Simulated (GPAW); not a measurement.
# Local fields in the dielectric function of GaN (P6_3mc), part 2 of 2

Wanted: the dielectric function of GaN (P6_3mc), with cost.

GPAW 26.7.0; PBE and many-body steps on it, plane waves.

So far. Step 2 (Empty states on the mesh, 9×9×6 mesh, 60 bands): On this mesh the gap is 2.050 eV. Step 3 (RPA response): The static value is 5.56.

The database entry behind the starting cell differs from later determinations by our own check (about 0.3 % short, ideal inner coordinate), so it need not match the best structure at ambient conditions.

## 4. ALDA response

This step: linear response, ALDA, on PBE, plane waves, PAW.

Input file run.py:

```python
import json
import numpy as np
from gpaw.mpi import world
from gpaw.response.df import DielectricFunction

df = DielectricFunction('full.gpw',
    ecut=50,
    nbands=60,
    eta=0.2,
    frequencies={'type': 'nonlinear', 'domega0': 0.05, 'omega2': 10.0},
    intraband=False,
    txt='df.txt')
res = {'optical': {}, 'eels': []}
for d in 'xz':
    y0, y = df.get_dielectric_function(direction=d, xc='ALDA', filename=None)
    res['optical'][d] = [y0.real, y0.imag, y.real, y.imag]
res['w'] = df.get_frequencies()
for q_c in [[0.4444444444, 0, 0]]:
    res['eels'].append(df.get_eels_spectrum(q_c=q_c, xc='ALDA', filename=None))

if world.rank == 0:
    with open('result.json', 'w') as f:
        json.dump(res, f, default=lambda x: x.tolist())
```

The run is started by

```bash
$ mpirun -n 8 gpaw python run.py
```

Numbers of over 12 decimals in the logs are rounded to 6 here.

The log of the run:

```text
Using integrator: PointIntegrator
NonLinearFrequencyDescriptor(from 0.000 to 72.321 eV, 363 points)
Nonperiodic BCs:  [False False False]
Using integrator: PointIntegrator
NonLinearFrequencyDescriptor(from 0.000 to 72.321 eV, 363 points)
Nonperiodic BCs:  [False False False]

Calculating chi0 body with:
    Ground state adapter containing:
    Number of spins: 1
    Number of kpoints: 486
    Number of irreducible kpoints: 62
    Number of completely occupied states: 8
    Number of partially occupied states: 8
    Occupied states memory: 1.1865234375 M / cpu

    Linear response parametrization:
    q_c: [0.0, 0.0, 0.0]
    Number of frequency points: 363
    Planewave cutoff: 50.0
    Number of bands: 60
    Number of planewaves: 35
    Broadening (eta): 0.2
    comm.size: 8
    kncomm.size: 8
    blockcomm.size: 1

    Memory estimate of potentially large arrays:
        chi0_wGG: 6.785202 M / cpu
Integrating chi0 body.

Symmetries of q_c:
    Direct symmetries (Uq -> q): 6
    Indirect symmetries (TUq -> q): 6
In total 12 allowed symmetries.

  [... matrices ...]
62 groups of equivalent kpoints. 87.242798% reduction.

Integral kind: spectral function

Calculating chi0 optical extensions with:
    Ground state adapter containing:
    Number of spins: 1
    Number of kpoints: 486
    Number of irreducible kpoints: 62
    Number of completely occupied states: 8
    Number of partially occupied states: 8
    Occupied states memory: 1.1865234375 M / cpu

    Linear response parametrization:
    Number of frequency points: 363
    Planewave cutoff: 50.0
    Number of bands: 60
    Number of planewaves: 35
    Broadening (eta): 0.2
Integrating chi0 head and wings.

Symmetries of q_c:
    Direct symmetries (Uq -> q): 6
    Indirect symmetries (TUq -> q): 6
[...]
In total: 0.999978 of the surface norm square could be covered on average

    RSHE of atom 2
      (l,m)   max weight  avg weight  included
[...]
[... further lines of this kind ...]
      In total: 1.000000 of the surface norm square is covered on average
      In total: 1.000000 of the surface norm square could be covered on average

[...]
(4,-2)  0.00000000  0.00000000  yes
      (4,-1)  0.00000000  0.00000000  yes
[...]
Calculating ALDA kernel
Calculating f(G)
    Calculating PAW corrections

[...]
[... further lines of this kind ...]
[...]
[... matrices ...]

Calculating chi0 body with:
    Ground state adapter containing:
    Number of spins: 1
    Number of kpoints: 486
    Number of irreducible kpoints: 62
    Number of completely occupied states: 8
    Number of partially occupied states: 8
    Occupied states memory: 1.1865234375 M / cpu

    Linear response parametrization:
    q_c: [0.4444444444, 0.0, 0.0]
    Number of frequency points: 363
    Planewave cutoff: 50.0
    Number of bands: 60
    Number of planewaves: 36
    Broadening (eta): 0.2
    comm.size: 8
    kncomm.size: 8
    blockcomm.size: 1

    Memory estimate of potentially large arrays:
        chi0_wGG: 7.178466796875 M / cpu
Integrating chi0 body.

Symmetries of q_c:
    Direct symmetries (Uq -> q): 2
    Indirect symmetries (TUq -> q): 0
In total 2 allowed symmetries.

  [... matrices ...]
270 groups of equivalent kpoints. 44.444444% reduction.

Integral kind: spectral function

Calculating ALDA kernel
Calculating f(G)
    Calculating PAW corrections

[...]
RSHE of atom 2
      (l,m)   max weight  avg weight  included
      In total: 1.000000 of the surface norm square is covered on average
      In total: 1.000000 of the surface norm square could be covered on average

    RSHE of atom 3
      (l,m)   max weight  avg weight  included
      In total: 1.000000 of the surface norm square is covered on average
      In total: 1.000000 of the surface norm square could be covered on average
```

It took 6.9 s on 8 MPI ranks of Arm Neoverse V2, shared host; peak memory 1.9 GiB; 54 s of CPU time.

Numbers from this step:

```
ε at zero frequency           : 5.652
the same without local fields : 5.778
```

The static value is 5.65.

The ε₂ has structure finer than the step of the table below, so its rows give means over 1 eV, whole bins alone (the curve runs from 0 to 39.8 eV). Peaks (eV: height): xx, no local fields 6.6: 7.75, 7.8: 8.17, 9.2: 7.42, 11.4: 6.28; xx, local fields 6.6: 7.72, 7.8: 7.49, 9.2: 6.39, 11.6: 5.49; zz, no local fields 4.8: 3.42, 6.0: 8.84, 7.6: 7.53, 10.8: 7.73; zz, local fields 4.8: 3.65, 6.0: 9.13, 11.0: 6.40.

ALDA, broadening 0.2 eV. Table of ε₂ by photon energy; means over each step:

```
photon energy (eV)  xx, no local fields  xx, local fields  zz, no local fields  zz, local fields
                 1               0.0891            0.0907               0.0839            0.0859
                 2                0.597             0.614                0.566             0.586
                 3                 1.28              1.33                 1.33              1.39
                 4                 1.63              1.71                 1.72              1.82
                 5                 2.91              3.03                 2.83              2.99
                 6                 5.61              5.71                 7.03              7.24
                 7                 6.58              6.39                 7.08              6.93
                 8                 6.79              6.20                 6.12              5.55
                 9                 6.32              5.44                 4.56              3.91
                10                 5.03              4.28                 5.01              3.93
                11                 5.59              4.50                 7.02              5.83
                12                 4.95              4.90                 4.88              5.22
                13                 2.65              2.99                 2.30              2.57
                14                 1.94              2.11                 1.79              1.88
                15                 1.31              1.45                 1.51              1.62
                16                0.987              1.08                 1.05              1.17
                17                0.793             0.859                0.684             0.748
                18                0.510             0.549                0.487             0.516
                19                0.482             0.510                0.481             0.506
                20                0.390             0.414                0.434             0.446
                21                0.349             0.361                0.372             0.389
                22                0.318             0.324                0.321             0.329
                23                0.262             0.265                0.322             0.332
                24                0.224             0.217                0.249             0.249
                25                0.250             0.236                0.193             0.183
                26                0.242             0.237                0.146             0.137
                27                0.210             0.198                0.141             0.121
                28                0.170             0.157                0.149             0.130
                29                0.160             0.124                0.193             0.146
                30                0.196             0.157                0.254             0.189
                31                0.197             0.182                0.234             0.231
                32                0.171             0.185                0.171             0.202
                33                0.142             0.155                0.139             0.154
                34                0.141             0.152                0.140             0.155
                35                0.136             0.154                0.119             0.134
                36                0.119             0.141                0.118             0.142
                37                0.111             0.136               0.0928             0.120
                38                0.116             0.137               0.0868             0.108
                39                0.112             0.137               0.0977             0.113
```

## 5. RPA response, local-field cutoff (9×9×6 mesh, 60 bands, screening to 5 eV, broadening 0.2 eV)

This step: linear response, RPA, on PBE, plane waves, PAW.

run.py, as its differences from that of step 4:

```diff
@@ -6,3 +6,3 @@
 df = DielectricFunction('full.gpw',
-    ecut=50,
+    ecut=5,
     nbands=60,
@@ -14,3 +14,3 @@
 for d in 'xz':
-    y0, y = df.get_dielectric_function(direction=d, xc='ALDA', filename=None)
+    y0, y = df.get_dielectric_function(direction=d, xc='RPA', filename=None)
     res['optical'][d] = [y0.real, y0.imag, y.real, y.imag]
@@ -18,3 +18,3 @@
 for q_c in [[0.4444444444, 0, 0]]:
-    res['eels'].append(df.get_eels_spectrum(q_c=q_c, xc='ALDA', filename=None))
+    res['eels'].append(df.get_eels_spectrum(q_c=q_c, xc='RPA', filename=None))
```

The run is started by

```bash
$ mpirun -n 8 gpaw python run.py
```

The log of the run:

```text
Using integrator: PointIntegrator
NonLinearFrequencyDescriptor(from 0.000 to 72.321 eV, 363 points)
Nonperiodic BCs:  [False False False]
Using integrator: PointIntegrator
NonLinearFrequencyDescriptor(from 0.000 to 72.321 eV, 363 points)
Nonperiodic BCs:  [False False False]

Calculating chi0 body with:
    Ground state adapter containing:
    Number of spins: 1
    Number of kpoints: 486
    Number of irreducible kpoints: 62
    Number of completely occupied states: 8
    Number of partially occupied states: 8
    Occupied states memory: 1.1865234375 M / cpu

    Linear response parametrization:
    q_c: [0.0, 0.0, 0.0]
    Number of frequency points: 363
    Planewave cutoff: 5.0
    Number of bands: 60
    Number of planewaves: 1
    Broadening (eta): 0.2
    comm.size: 8
    kncomm.size: 8
    blockcomm.size: 1

    Memory estimate of potentially large arrays:
        chi0_wGG: 0.00553894 M / cpu
Integrating chi0 body.

Symmetries of q_c:
    Direct symmetries (Uq -> q): 6
    Indirect symmetries (TUq -> q): 6
In total 12 allowed symmetries.

  [... matrices ...]
62 groups of equivalent kpoints. 87.242798% reduction.

Integral kind: spectral function

Calculating chi0 optical extensions with:
    Ground state adapter containing:
    Number of spins: 1
    Number of kpoints: 486
    Number of irreducible kpoints: 62
    Number of completely occupied states: 8
    Number of partially occupied states: 8
    Occupied states memory: 1.1865234375 M / cpu

    Linear response parametrization:
    Number of frequency points: 363
    Planewave cutoff: 5.0
    Number of bands: 60
    Number of planewaves: 1
    Broadening (eta): 0.2
Integrating chi0 head and wings.

Symmetries of q_c:
    Direct symmetries (Uq -> q): 6
    Indirect symmetries (TUq -> q): 6
In total 12 allowed symmetries.

  [... matrices ...]
62 groups of equivalent kpoints. 87.242798% reduction.

Integral kind: spectral function wings

Calculating chi0 body with:
    Ground state adapter containing:
    Number of spins: 1
    Number of kpoints: 486
    Number of irreducible kpoints: 62
    Number of completely occupied states: 8
    Number of partially occupied states: 8
    Occupied states memory: 1.1865234375 M / cpu

    Linear response parametrization:
    q_c: [0.4444444444, 0.0, 0.0]
    Number of frequency points: 363
    Planewave cutoff: 5.0
    Number of bands: 60
    Number of planewaves: 1
    Broadening (eta): 0.2
    comm.size: 8
    kncomm.size: 8
    blockcomm.size: 1

    Memory estimate of potentially large arrays:
        chi0_wGG: 0.00553894 M / cpu
Integrating chi0 body.

Symmetries of q_c:
    Direct symmetries (Uq -> q): 2
    Indirect symmetries (TUq -> q): 0
In total 2 allowed symmetries.

  [... matrices ...]
270 groups of equivalent kpoints. 44.444444% reduction.

Integral kind: spectral function
```

Wall time 5.9 s (8 MPI ranks); peak memory 1.8 GiB; 46 s of CPU time.

Numbers from this step:

- ε at zero frequency: 5.778
- the same without local fields: 5.778

The static value is 5.78.

## 6. RPA response, fewer bands (9×9×6 mesh, 13 bands, screening to 50 eV, broadening 0.2 eV)

run.py, as its differences from that of step 5:

```diff
@@ -6,4 +6,4 @@
 df = DielectricFunction('full.gpw',
-    ecut=5,
-    nbands=60,
+    ecut=50,
+    nbands=13,
     eta=0.2,
@@ -17,3 +17,3 @@
 res['w'] = df.get_frequencies()
-for q_c in [[0.4444444444, 0, 0]]:
+for q_c in []:
     res['eels'].append(df.get_eels_spectrum(q_c=q_c, xc='RPA', filename=None))
```

The run is started by

```bash
$ mpirun -n 8 gpaw python run.py
```

The log of the run:

```text
Using integrator: PointIntegrator
NonLinearFrequencyDescriptor(from 0.000 to 26.796 eV, 255 points)
Nonperiodic BCs:  [False False False]
Using integrator: PointIntegrator
NonLinearFrequencyDescriptor(from 0.000 to 26.796 eV, 255 points)
Nonperiodic BCs:  [False False False]

Calculating chi0 body with:
    Ground state adapter containing:
    Number of spins: 1
    Number of kpoints: 486
    Number of irreducible kpoints: 62
    Number of completely occupied states: 8
    Number of partially occupied states: 8
    Occupied states memory: 1.1865234375 M / cpu

[...]
Number of spins: 1
    Number of kpoints: 486
    Number of irreducible kpoints: 62
    Number of completely occupied states: 8
    Number of partially occupied states: 8
    Occupied states memory: 1.1865234375 M / cpu

    Linear response parametrization:
    Number of frequency points: 255
    Planewave cutoff: 50.0
    Number of bands: 13
    Number of planewaves: 35
    Broadening (eta): 0.2
Integrating chi0 head and wings.

Symmetries of q_c:
    Direct symmetries (Uq -> q): 6
    Indirect symmetries (TUq -> q): 6
In total 12 allowed symmetries.

  [... matrices ...]
62 groups of equivalent kpoints. 87.242798% reduction.

Integral kind: spectral function wings
```

The job ended after 2.6 s (8 MPI ranks; peak memory 1.7 GiB; 20 s of CPU time).

Numbers from this step:

| Property | Result |
| --- | --- |
| ε at zero frequency | 5.093 |
| the same without local fields | 5.170 |

## 7. RPA response, scissors (9×9×6 mesh, 60 bands, screening to 50 eV, broadening 0.2 eV)

run.py, as its differences from that of step 6:

```diff
@@ -7,3 +7,3 @@
     ecut=50,
-    nbands=13,
+    nbands=60,
     eta=0.2,
@@ -11,2 +11,3 @@
     intraband=False,
+    eshift=0.5,
     txt='df.txt')
```

The run is started by

```bash
$ mpirun -n 8 gpaw python run.py
```

The log of the run:

```text
Using integrator: PointIntegrator
NonLinearFrequencyDescriptor(from 0.000 to 72.321 eV, 363 points)
Nonperiodic BCs:  [False False False]
Using integrator: PointIntegrator
NonLinearFrequencyDescriptor(from 0.000 to 72.321 eV, 363 points)
Nonperiodic BCs:  [False False False]

Calculating chi0 body with:
    Ground state adapter containing:
    Number of spins: 1
    Number of kpoints: 486
    Number of irreducible kpoints: 62
    Number of completely occupied states: 8
    Number of partially occupied states: 8
    Occupied states memory: 1.1865234375 M / cpu

[...]
Number of spins: 1
    Number of kpoints: 486
    Number of irreducible kpoints: 62
    Number of completely occupied states: 8
    Number of partially occupied states: 8
    Occupied states memory: 1.1865234375 M / cpu

    Linear response parametrization:
    Number of frequency points: 363
    Planewave cutoff: 50.0
    Number of bands: 60
    Number of planewaves: 35
    Broadening (eta): 0.2
Integrating chi0 head and wings.

Symmetries of q_c:
    Direct symmetries (Uq -> q): 6
    Indirect symmetries (TUq -> q): 6
In total 12 allowed symmetries.

  [... matrices ...]
62 groups of equivalent kpoints. 87.242798% reduction.

Integral kind: spectral function wings
```

It took 3.7 s on 8 MPI ranks; peak memory 1.7 GiB; 28 s of CPU time.

Numbers from this step:

* ε at zero frequency: 5.238
* the same without local fields: 5.442

The static value is 5.24.

## 8. RPA response, no empty band (9×9×6 mesh, 8 bands, screening to 30 eV, broadening 0.2 eV)

run.py, as its differences from that of step 7:

```diff
@@ -6,4 +6,4 @@
 df = DielectricFunction('full.gpw',
-    ecut=50,
-    nbands=60,
+    ecut=30,
+    nbands=8,
     eta=0.2,
@@ -11,3 +11,2 @@
     intraband=False,
-    eshift=0.5,
     txt='df.txt')
```

The run is started by

```bash
$ mpirun -n 8 gpaw python run.py
```

The log of the run:

```text
Using integrator: PointIntegrator
NonLinearFrequencyDescriptor(from 0.000 to 16.076 eV, 194 points)
Nonperiodic BCs:  [False False False]
Using integrator: PointIntegrator
NonLinearFrequencyDescriptor(from 0.000 to 16.076 eV, 194 points)
Nonperiodic BCs:  [False False False]

Calculating chi0 body with:
    Ground state adapter containing:
    Number of spins: 1
    Number of kpoints: 486
    Number of irreducible kpoints: 62
    Number of completely occupied states: 8
    Number of partially occupied states: 8
    Occupied states memory: 1.1865234375 M / cpu

[...]
Ground state adapter containing:
    Number of spins: 1
    Number of kpoints: 486
    Number of irreducible kpoints: 62
    Number of completely occupied states: 8
    Number of partially occupied states: 8
    Occupied states memory: 1.1865234375 M / cpu

    Linear response parametrization:
    Number of frequency points: 194
    Planewave cutoff: 30.0
    Number of bands: 8
    Number of planewaves: 23
    Broadening (eta): 0.2
Integrating chi0 head and wings.

Symmetries of q_c:
    Direct symmetries (Uq -> q): 6
    Indirect symmetries (TUq -> q): 6
In total 12 allowed symmetries.

  [... matrices ...]
62 groups of equivalent kpoints. 87.242798% reduction.

Integral kind: spectral function wings
```

Wall time 2.4 s (8 MPI ranks); peak memory 1.7 GiB.

Numbers from this step:

```yaml
eps_at_zero_frequency: 1
the_same_without_local_fields: 1
```

The run ended normally, though the input holds a fault or crude settings.

The fault put into this input: no empty band.

## 9. The runs together

Times are wall times on 8 MPI ranks of Arm Neoverse V2, shared host, good to a factor of about two.

```
                                                                                          run  ε(0)  without local fields   time
                                                                                 RPA response  5.56                  5.78   16 s
                                                                                ALDA response  5.65                  5.78  6.9 s
RPA response, local-field cutoff (9×9×6 mesh, 60 bands, screening to 5 eV, broadening 0.2 eV)  5.78                  5.78  5.9 s
      RPA response, fewer bands (9×9×6 mesh, 13 bands, screening to 50 eV, broadening 0.2 eV)  5.09                  5.17  2.6 s
         RPA response, scissors (9×9×6 mesh, 60 bands, screening to 50 eV, broadening 0.2 eV)  5.24                  5.44  3.7 s
```

## 10. Results

```yaml
rpa_response: ε(0) 5.56
alda_response: ε(0) 5.65
rpa_response_local_field_cutoff_9x9x6_mesh_60_bands_screening_to_5_ev_broadening_0p2_ev: ε(0) 5.78
rpa_response_fewer_bands_9x9x6_mesh_13_bands_screening_to_50_ev_broadening_0p2_ev: ε(0) 5.09
rpa_response_scissors_9x9x6_mesh_60_bands_screening_to_50_ev_broadening_0p2_ev: ε(0) 5.24
```

In the optical limit the electronic ε(0) is 5.56, against 5.78 without local fields. ALDA response: ε(0) = 5.65. RPA response, local-field cutoff (9×9×6 mesh, 60 bands, screening to 5 eV, broadening 0.2 eV): ε(0) = 5.78. RPA response, fewer bands (9×9×6 mesh, 13 bands, screening to 50 eV, broadening 0.2 eV): ε(0) = 5.09. RPA response, scissors (9×9×6 mesh, 60 bands, screening to 50 eV, broadening 0.2 eV): ε(0) = 5.24. ε(0) converges slowly with a Γ-centred mesh, and this one is not shown settled. Unless a shift is named, the levels are those of the density functional, and only a kernel with a long-range part can bind an exciton.

[Paths, hosts, dates, memory and timing lines, banners, echoed tables and standing remarks are left out of the program output.]

[Logs are printed without paths, hosts, clocks, repeated set-up lines and the standing remarks that a program may print on its own settings, such as how far it seeks lower states.]

[Runs of the session that timed out or met a known fault of the program may be left out.]

[Hosts, paths, dates, database ids (printed as entryN), source tags and the programs' standing remarks are cut or masked in the printed files.]
